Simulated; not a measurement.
**The vacancy V_N in GaN (P6_3mc) at charge −1**

Wanted: the geometry of V_N at charge −1 in GaN (P6_3mc), and the states that it brings. We take a cell of 128 host atoms with 1 N taken out.

Program: an electronic-structure code. Level of theory: plane-wave PAW DFT, r2SCAN; relaxation and single points of a defect supercell at fixed charge in a uniform background. Results are calculated unless marked as measured.

### Step 1. Set-up

The cell holds 127 atoms: 64 Ga and 63 N. Cell: a = 15.136 Å, b = 15.136 Å, c = 12.166 Å, α = 125.7°, β = 125.7°, γ = 93.5°. It derives from GaN (space group P6_3mc). Nearest the centre at fractional (0.552, 0.386, 0.500): Ga116 at 1.95 Å, Ga8 at 1.95 Å, Ga86 at 1.95 Å, Ga20 at 1.95 Å, N126 at 3.18 Å, N78 at 3.18 Å, N95 at 3.18 Å, N93 at 3.18 Å. The cell carries charge −1.

The host's dielectric constants go in as inputs: (5.83, 5.83, 6.02) for the electrons alone, (10.10, 10.10, 11.19) with the ions, computed on the host (DFPT, PBEsol, on the r2SCAN cell), and a cell off the functional's own equilibrium shifts the ionic part.

The cell's shortest repeat is 12.2 Å.

### Step 2. Geometry, r2SCAN

Each atom starts 0.05 Å or so off its site in a random direction: a symmetric start keeps its symmetry, and would miss off-centre moves and Jahn–Teller distortions. Forces are taken at the zone centre alone. The cell holds 1 electron more than the neutral one, with a uniform background that keeps it neutral on the whole.

qm1.relax/input.yaml reads:

```yaml
crystal:
  lattice:
    - [-4.77490891, 2.75679494, 5.18383173]
    - [4.77490891, -2.75679494, 5.18383173]
    - [1.5916363, 2.75679494, -5.18383173]
  atoms:
    - { symbol: Ga, position: [0.41621978, 0.08288645, 0.0] }
    - { symbol: Ga, position: [0.41621978, 0.58288645, 0.5] }
    - { symbol: Ga, position: [0.91621978, 0.08288645, 0.5] }
    - { symbol: Ga, position: [0.91621978, 0.58288645, 0.0] }
    - { symbol: Ga, position: [0.33288645, 0.16621978, 0.5] }
    - { symbol: Ga, position: [0.33288645, 0.66621978, 0.0] }
    - { symbol: Ga, position: [0.83288645, 0.16621978, 0.0] }
    - { symbol: Ga, position: [0.83288645, 0.66621978, 0.5] }
    - { symbol: "N", position: [0.10461355, 0.27128022, 0.5] }
    - { symbol: "N", position: [0.10461355, 0.77128022, 0.0] }
    - { symbol: "N", position: [0.60461355, 0.27128022, 0.0] }
    - { symbol: "N", position: [0.60461355, 0.77128022, 0.5] }
    - { symbol: "N", position: [0.02128022, 0.35461355, 0.0] }
    - { symbol: "N", position: [0.02128022, 0.85461355, 0.5] }
    - { symbol: "N", position: [0.52128022, 0.35461355, 0.5] }
    - { symbol: "N", position: [0.52128022, 0.85461355, 0.0] }
  supercell: [2, 2, 2]
  defects: [{ vacancy: 89 }]
total_charge: -1
basis:
  ecutwfc: 500
  xc_grid: 2
hamiltonian:
  xc: r2scan
  pseudopotentials: { kind: paw, paw: { folder: soft_1 } }
kpoints:
  mp_grid: { grid: [1, 1, 1] }
scf:
  occupations: { method: fixed }
  max_iter: 80
output:
  forces: true
  charged_corrections: { epsilon: [5.83, 5.83, 6.02], static_epsilon: [10.1, 10.1, 11.19] }
relax:
  f_tol: 0.02
  max_steps: 80
  random_displacement: { amplitude: 0.05, seed: 7928 }
checkpoint:
  write: "../qm1.relax.run"
  compress: false
  write_wavefunctions: true
  write_every: 100000
```

Run with:

```bash
> dft run input.yaml --threads 32 --pin off --max-ram 56524MiB --backend cuda --events-out ev --progress --plain --runs-dir out --max-vram 78GiB
```

Numbers of over 12 decimals in the logs are rounded to 6 here.

Output:

```text
[... repeated set-up lines and file paths are left out, and long positions are rounded to six places ...]
Engine: dft, aarch64-unknown-linux-gnu
Pseudopotentials: kind: paw
Pseudopotential: Ga, paw, valence charge 13, recommended cutoff 500 eV (meta_gga), soft_1/Ga.paw
Pseudopotential: N, paw, valence charge 5, recommended cutoff 500 eV (meta_gga), soft_1/N.paw
Functional definition: r2SCAN
  parameter k0 = 0.174
  parameter k1 = 0.065
  parameter a1 = 4.9479
  exchange = r2scan_x(k0 = k0, k1 = k1, a1 = a1)
  correlation = r2scan_c
[...]
Crystal: 127 atoms, lattice volume = 1455.724 Å³
Basis set: ecut = 500 eV, 36923 PW (Γ), exchange–correlation on 240×240×180 points (8 copies of the dense FFT grid, shifted against one another)
Bands: 701, of which v1, the nominal top of the filled ones, is band 574 counted from 1 (573 counted from 0)
Symmetry: 1 space group operations
k-points: 1
Non-local potential: Ga, projectors of the file, l = 0: 2, l = 1: 2, l = 2: 3, l = 3: 1
Non-local potential: N, projectors of the file, l = 0: 2, l = 1: 2, l = 2: 1
PAW form: soft (Blöchl's): semilocal exchange-correlation on the pseudo side does not see the compensation charge
PAW frozen core: Ga, regenerated for the run's functional (the file was generated under x = pbe(κ = 0.804, μ = 0.219515), c = pbe(β = 0.066725))
PAW frozen core: N, regenerated for the run's functional (the file was generated under x = pbe(κ = 0.804, μ = 0.219515), c = pbe(β = 0.066725))
PAW one-centre angular grid: Ga, 590 points (default); XC on 160 Gauss nodes
PAW one-centre angular grid: N, 302 points (default); XC on 160 Gauss nodes
Initial density: superposition of atomic densities (chi_scale 0.1, normalization cell, long waves kept (reshape's long-wave potential 0.24 eV rms))
Initial wavefunctions: pseudopotential atomic-orbital guess
[...]
Functional: x = r2scan, c = r2scan; τ floored in thin density (d = 2e-4 eV/Å³)
SCF iter   1: F=—  HF=-266912.022775 eV  |F-HF|=—  |Δ(HF+E_count)|=         —  Δρ=1.13e-1  dr2=1.55e2  dr2_τ=1.85e1  ethr=3.10e-3  ⟨swp⟩=4.0  Hψ=1847  notcnv=0  defer=119
preconditioner: auto → Resta (q_TF=auto, 2.622 Å⁻¹)  ε∞=4.5  [insulator: Δε(μ)=0.628 eV  Ē_g=17.743 eV  n_scr=440 (ndim 8)  ℏωp=33.0 eV  f_vac=0.000  ε∞_Penn≈4.5]
SCF iter   2: F=—  HF=-266880.514454 eV  |F-HF|=—  |Δ(HF+E_count)|=    3.15e1  Δρ=5.05e-2  dr2=2.10e1  dr2_τ=2.33e0  ethr=3.10e-3  ⟨swp⟩=3.0  Hψ=1349  notcnv=0  defer=124
[...]
SCF iter   9: F=-266883.086380 eV  HF=-266883.086382 eV  |F-HF|=2.07e-6  |Δ(HF+E_count)|=   9.55e-6  Δρ=1.80e-5  dr2=4.61e-6  dr2_τ=3.33e-7  ethr=8.71e-10  ⟨swp⟩=4.0  Hψ=2221  notcnv=0
SCF 1 converged in 9 iterations: F = -266883.086380 eV  dr2 = 4.61e-6
  greatest PAW one-centre occupation: 0.994 electrons in one spin orbital (limit 2), on the Ga atom at site 1 (counted from 0), in its partial waves of l = 2
relax step   1: F+E_penalty+E_count = -266883.08637975 eV  Δ(F+E_penalty+E_count) = +0.000e0 eV  max|allowed force component| = 1.868e0 eV/Å  Δτ_max = 0.0000 Å  (9 SCF iters, dr2 threshold 1.00e-5 eV, accepted)
[... the SCF cycles and remarks between the steps are left out from here to the last step ...]
relax step   2: F+E_penalty+E_count = -266885.30373838 eV  Δ(F+E_penalty+E_count) = -2.217e0 eV  max|allowed force component| = 9.759e-1 eV/Å  Δτ_max = 0.0545 Å  (6 SCF iters, dr2 threshold 1.00e-4 eV, accepted)
relax step   3: F+E_penalty+E_count = -266886.15243264 eV  Δ(F+E_penalty+E_count) = -8.487e-1 eV  max|allowed force component| = 8.133e-2 eV/Å  Δτ_max = 0.0411 Å  (6 SCF iters, dr2 threshold 5.95e-5 eV, accepted)
relax step   4: F+E_penalty+E_count = -266886.15588568 eV  Δ(F+E_penalty+E_count) = -3.453e-3 eV  max|allowed force component| = 6.192e-2 eV/Å  Δτ_max = 0.0488 Å  (7 SCF iters, dr2 threshold 4.13e-7 eV, accepted)
[...]
SCF 5 converged in 7 iterations: F = -266886.156490 eV  dr2 = 2.58e-8
relax step   5: F+E_penalty+E_count = -266886.15648955 eV  Δ(F+E_penalty+E_count) = -6.039e-4 eV  max|allowed force component| = 1.319e-2 eV/Å  Δτ_max = 0.0144 Å  (7 SCF iters, accepted)
[...]
SCF 6 converged in 2 iterations: F = -266886.156490 eV  dr2 = 8.19e-9
[...]
SCF converged after 2 iterations
[...]
- { symbol: Ga, position: [0.916401, 0.083147, 0.000172] }
    - { symbol: Ga, position: [0.916696, 0.333287, 0.250605] }
    - { symbol: N, position: [0.552052, 0.136781, 0.251165] }
    - { symbol: N, position: [0.552574, 0.386377, 0.000855] }
    - { symbol: N, position: [0.802646, 0.135844, 0.000702] }
    - { symbol: N, position: [0.802454, 0.385864, 0.251059] }
    - { symbol: N, position: [0.510466, 0.177568, -0.000214] }
    - { symbol: N, position: [0.511030, 0.427257, 0.251670] }
    - { symbol: N, position: [0.760258, 0.177562, 0.250228] }
    - { symbol: N, position: [0.760505, 0.427614, 0.000466] }
    - { symbol: Ga, position: [0.707989, 0.041486, 0.500122] }
    - { symbol: Ga, position: [0.708795, 0.292060, 0.751855] }
    - { symbol: Ga, position: [0.957780, 0.041620, 0.749797] }
    - { symbol: Ga, position: [0.958103, 0.291733, 0.500153] }
    - { symbol: Ga, position: [0.666969, 0.083325, 0.750683] }
    - { symbol: Ga, position: [0.667975, 0.332821, 0.500524] }
    - { symbol: Ga, position: [0.916961, 0.083518, 0.500528] }
    - { symbol: Ga, position: [0.916880, 0.332985, 0.749945] }
    - { symbol: N, position: [0.552870, 0.136289, 0.750414] }
    - { symbol: N, position: [0.802534, 0.135822, 0.500644] }
    - { symbol: N, position: [0.801472, 0.386240, 0.750055] }
    - { symbol: N, position: [0.511251, 0.178929, 0.500182] }
    - { symbol: N, position: [0.511337, 0.427913, 0.749544] }
    - { symbol: N, position: [0.760405, 0.177633, 0.749952] }
    - { symbol: N, position: [0.759386, 0.427390, 0.500228] }
    - { symbol: Ga, position: [0.708962, 0.542014, 0.001658] }
    - { symbol: Ga, position: [0.708086, 0.791903, 0.250383] }
    - { symbol: Ga, position: [0.958361, 0.541821, 0.250666] }
    - { symbol: Ga, position: [0.958622, 0.791873, 0.000832] }
    - { symbol: Ga, position: [0.667079, 0.583929, 0.250888] }
    - { symbol: Ga, position: [0.667583, 0.834014, 0.001504] }
    - { symbol: Ga, position: [0.918145, 0.584347, 0.002015] }
    - { symbol: Ga, position: [0.916872, 0.834032, 0.250707] }
    - { symbol: N, position: [0.552576, 0.635403, 0.250617] }
    - { symbol: N, position: [0.552606, 0.885748, 0.000502] }
    - { symbol: N, position: [0.801474, 0.634283, -0.002107] }
    - { symbol: N, position: [0.802586, 0.885654, 0.250350] }
    - { symbol: N, position: [0.510529, 0.677436, 8.740700676222282e-5] }
    - { symbol: N, position: [0.510499, 0.927765, 0.250168] }
    - { symbol: N, position: [0.760538, 0.677621, 0.249867] }
    - { symbol: N, position: [0.760489, 0.927236, -0.000128] }
    - { symbol: Ga, position: [0.709019, 0.542504, 0.500199] }
    - { symbol: Ga, position: [0.707532, 0.791620, 0.749683] }
    - { symbol: Ga, position: [0.958636, 0.542070, 0.751199] }
    - { symbol: Ga, position: [0.958088, 0.791635, 0.500139] }
    - { symbol: Ga, position: [0.667246, 0.584308, 0.751602] }
    - { symbol: Ga, position: [0.666636, 0.833199, 0.500509] }
    - { symbol: Ga, position: [0.917079, 0.583518, 0.500539] }
    - { symbol: Ga, position: [0.916710, 0.833564, 0.750163] }
    - { symbol: N, position: [0.552197, 0.634264, 0.748821] }
    - { symbol: N, position: [0.552768, 0.885928, 0.500656] }
    - { symbol: N, position: [0.802903, 0.636050, 0.500604] }
    - { symbol: N, position: [0.802522, 0.885352, 0.750533] }
    - { symbol: N, position: [0.510282, 0.677380, 0.500044] }
    - { symbol: N, position: [0.510480, 0.927608, 0.750071] }
    - { symbol: N, position: [0.759576, 0.675751, 0.748661] }
    - { symbol: N, position: [0.760298, 0.927295, 0.499990] }
```

Wall time 8.3 s (1 × NVIDIA GB200 with 32 threads of Arm Neoverse V2, shared host); peak memory 2.2 GiB.

Relaxation path:

```
step  energy less that of the first step (eV)  largest force component (eV/Å)
   1                                   0.0000                          1.8682
   2                                  -2.2174                          0.9759
   3                                  -3.0661                          0.0813
   4                                  -3.0695                          0.0619
   5                                  -3.0701                          0.0132
```

The atoms that moved most (Å, from the sites as typed, ahead of the random displacement, the mean shift of all atoms taken out):

```
atom      dx      dy      dz  length
Ga20   0.002  -0.003  -0.048   0.048
 N92   0.008  -0.006   0.021   0.023
Ga86  -0.018   0.012   0.007   0.023
 N95   0.011  -0.007  -0.015   0.020
 N11   0.003   0.020  -0.001   0.020
 N12  -0.006   0.018  -0.003   0.020
 N93  -0.005  -0.003   0.018   0.019
N120  -0.018  -0.001  -0.003   0.019
```

The largest force component ends at 0.0132 eV/Å, within the tolerance of 0.02 eV/Å. The energy fell by 3.07 eV, counted from the randomly displaced start.

Neighbours of the ideal centre at the end:

```
 atom  distance (Å)
  Ga8         1.951
Ga116         1.957
 Ga86         1.967
 Ga20         2.001
  N92         3.154
  N95         3.157
  N78         3.159
  N93         3.161
 N126         3.161
  N15         3.161
  N11         3.163
  N12         3.164
  N73         3.166
 N120         3.167
  N91         3.170
 N106         3.170
```

### Step 3. Single point on the relaxed structure

The energy is taken again at one point at (¼, ¼, ¼), on the same structure. This run also reports how far each state near the gap is spread.

The sampling is now one point at (¼, ¼, ¼).

qm1.point/input.yaml reads:

```yaml
crystal:
  checkpoint: "../qm1.relax.run"
  host: checkpoint
total_charge: -1
basis:
  ecutwfc: 500
  xc_grid: 2
hamiltonian:
  xc: r2scan
  pseudopotentials: { kind: paw, paw: { folder: soft_1 } }
kpoints:
  mp_grid: { grid: [1, 1, 1], shift: [0.25, 0.25, 0.25] }
scf:
  occupations: { method: fermi_dirac, width: 0.01 }
  max_iter: 80
output:
  forces: true
  eigenvalues: true
  charged_corrections:
    epsilon: [5.83, 5.83, 6.02]
    static_epsilon: [10.1, 10.1, 11.19]
    defect_position: [0.552307, 0.38564, 0.5]
  eigenstates: { localisation: true }
  populations: true
  band_densities: [{ bands: [v1, v1] }, { bands: [c1, c1] }]
  write_density: true
  write_potential: true
  volumetric_format: npy
  elf: true
checkpoint:
  read: "../qm1.relax.run"
  write: "../qm1.point.run"
  compress: false
  write_wavefunctions: false
  write_every: 100000
```

Output:

```text
crystal.checkpoint: the structure is that of <dir>, a `relax` run, at its step 5: its result, under r2scan at a charge of -1 e; 127 atoms read, 0 with a starting moment; crystal.structure_sha256 for t [...]
[...]
Crystal: 127 atoms, lattice volume = 1455.724 Å³
Basis set: ecut = 500 eV, 36923 PW (Γ), exchange–correlation on 240×240×180 points (8 copies of the dense FFT grid, shifted against one another)
Bands: 701, of which v1, the nominal top of the filled ones, is band 574 counted from 1 (573 counted from 0)
[...]
SCF iter   2: F=—  HF=-266887.219000 eV  |F-HF|=—  |Δ(HF+E_count)|=   4.89e-1  Δρ=2.60e-3  dr2=1.39e-1  dr2_τ=1.47e-2  ethr=2.89e-4  ⟨swp⟩=3.0  Hψ=1196  notcnv=0
[...]
SCF iter   8: F=—  HF=-266887.214414 eV  |F-HF|=—  |Δ(HF+E_count)|=   3.45e-7  Δρ=1.15e-5  dr2=1.74e-6  dr2_τ=8.30e-8  ethr=8.12e-10  ⟨swp⟩=2.0  Hψ=1155  notcnv=0  defer=117
SCF iter   9: F=—  HF=-266887.214414 eV  |F-HF|=—  |Δ(HF+E_count)|=   1.18e-7  Δρ=3.90e-6  dr2=2.28e-7  dr2_τ=2.64e-8  ethr=1.51e-10  ⟨swp⟩=2.0  Hψ=1155  notcnv=0  defer=117
[...]
SCF 1 converged in 10 iterations: F = -266887.214414 eV  dr2 = 5.84e-8
[...]
SCF converged after 10 iterations
[...]
--- Löwdin populations: 127 sites ---
[...]
spilling = 0.001739 (of n_electrons = 1148.000000)
--- Band densities, each state counted as filled ---
[...]
```

The job ended after 5.5 s (1 × NVIDIA GB200 with 32 threads; peak memory 2.1 GiB; 40 s of CPU time).

Under r2SCAN at one point at (¼, ¼, ¼) the largest force component on this structure is 1.20 eV/Å, so it isn't at rest in these settings.

From eigenstates.tsv, first k-point; energies on the run's zero. The participation number counts the atoms that a state is spread over, of 127; bands count from 0.

```
spin  band  energy (eV)  occupation  participation  largest share on  share
both   568        9.002        2.00           74.4               N58   0.03
both   569        9.087        2.00           73.7               N10   0.02
both   570        9.091        2.00           60.7              N122   0.03
both   571        9.245        2.00           52.2               N10   0.04
both   572        9.743        2.00           16.2               Ga8   0.12
both   573       12.704        1.99           37.4              Ga86   0.12
both   574       12.818        0.01           22.7              Ga20   0.17
both   575       13.074        0.00           12.1             Ga116   0.18
both   576       13.319        0.00           45.7              Ga20   0.11
both   577       13.443        0.00           34.8              Ga86   0.13
both   578       14.054        0.00          102.2               N58   0.02
```

Under r2SCAN at one point at (¼, ¼, ¼), the highest filled state is spread over 37 of 127 atoms, and the lowest empty one, 0.11 eV above it, is spread over 23 of 127 atoms.

From the caveats of place-levels on the r2SCAN run of this state at one point at (¼, ¼, ¼), each cut to its opening words:

- charge −1: it parts from the run at its places by a charge that spreads by about 2.3 Å along one vector (1.1 Å or more is wide), by its potential at epsilon [5.83, 5.83, [...]
- charge −1: the host's ions (past the first shell or, of a walk that freed a part, those that it held) aren't shown at rest: they stand up to 0.022 Å off their sites, 0.71 [...]

### Step 4. What came out

| Quantity | Value |
| --- | --- |
| charge | −1 |
| total moment | none, the run has no spin polarisation |
| energy over the lowest state of this charge, uncorrected | 0.64 eV |
| energy gained in the first finished relaxation of this state as set up | 3.07 eV, from the randomly displaced start |
| largest displacement from the ideal sites | 0.05 Å |
| atoms nearest to the centre | Ga 1.95, Ga 1.96, Ga 1.97, Ga 2.00, N 3.15, N 3.16, N 3.16, N 3.16, N 3.16, N 3.16, N 3.16, N 3.16, N 3.17, N 3.17 Å |
| highest filled state at the first k-point | spread over 37 of 127 atoms |
| lowest empty state at the first k-point | 0.11 eV above it, spread over 23 of 127 atoms |

**Reading.** At charge −1 the cell relaxes by 3.07 eV from its start (a figure that depends in part on that start) in its first finished relaxation; after the last one (r2SCAN) atoms stand up to 0.05 Å from the ideal sites; at the first k-point the highest filled state is spread over 37 of 127 atoms and the lowest empty one lies 0.11 eV above it. place-levels (r2SCAN) holds charge −1 at 2 μB (lowest) and 0 μB (0.61 eV over the lowest), and puts (0/−1) at 2.44 eV (with band filling) above the valence top, with a gap of 2.35 eV. Another run of this charge, with another spin or start, lies 0.64 eV lower under r2SCAN at one point at (¼, ¼, ¼), so this is not the ground state. The energy fell by 3.070 eV from the randomly displaced start; against the sites as typed, Ga20 ends farthest off, by 0.05 Å, once the mean shift is taken out. Keep in mind: one k-point off the zone centre stands for the whole zone; r2SCAN makes the gap too small and tends to spread out bound carriers; force components of up to 1.20 eV/Å remain in a run at the final settings.

[Logs are printed without paths, hosts, clocks, repeated set-up lines and the standing remarks that a program may print on its own settings, such as how far it seeks lower states.]

[Hosts, paths, dates, database ids (printed as entryN), source tags and the programs' standing remarks are cut or masked in the printed files.]

[A defect's name tells the site on which it was built; relaxed atoms can leave that site.]

[For some hosts the program warned that the k-mesh of the response run may be too coarse for force constants and the static dielectric constant; such warnings are not shown here.]
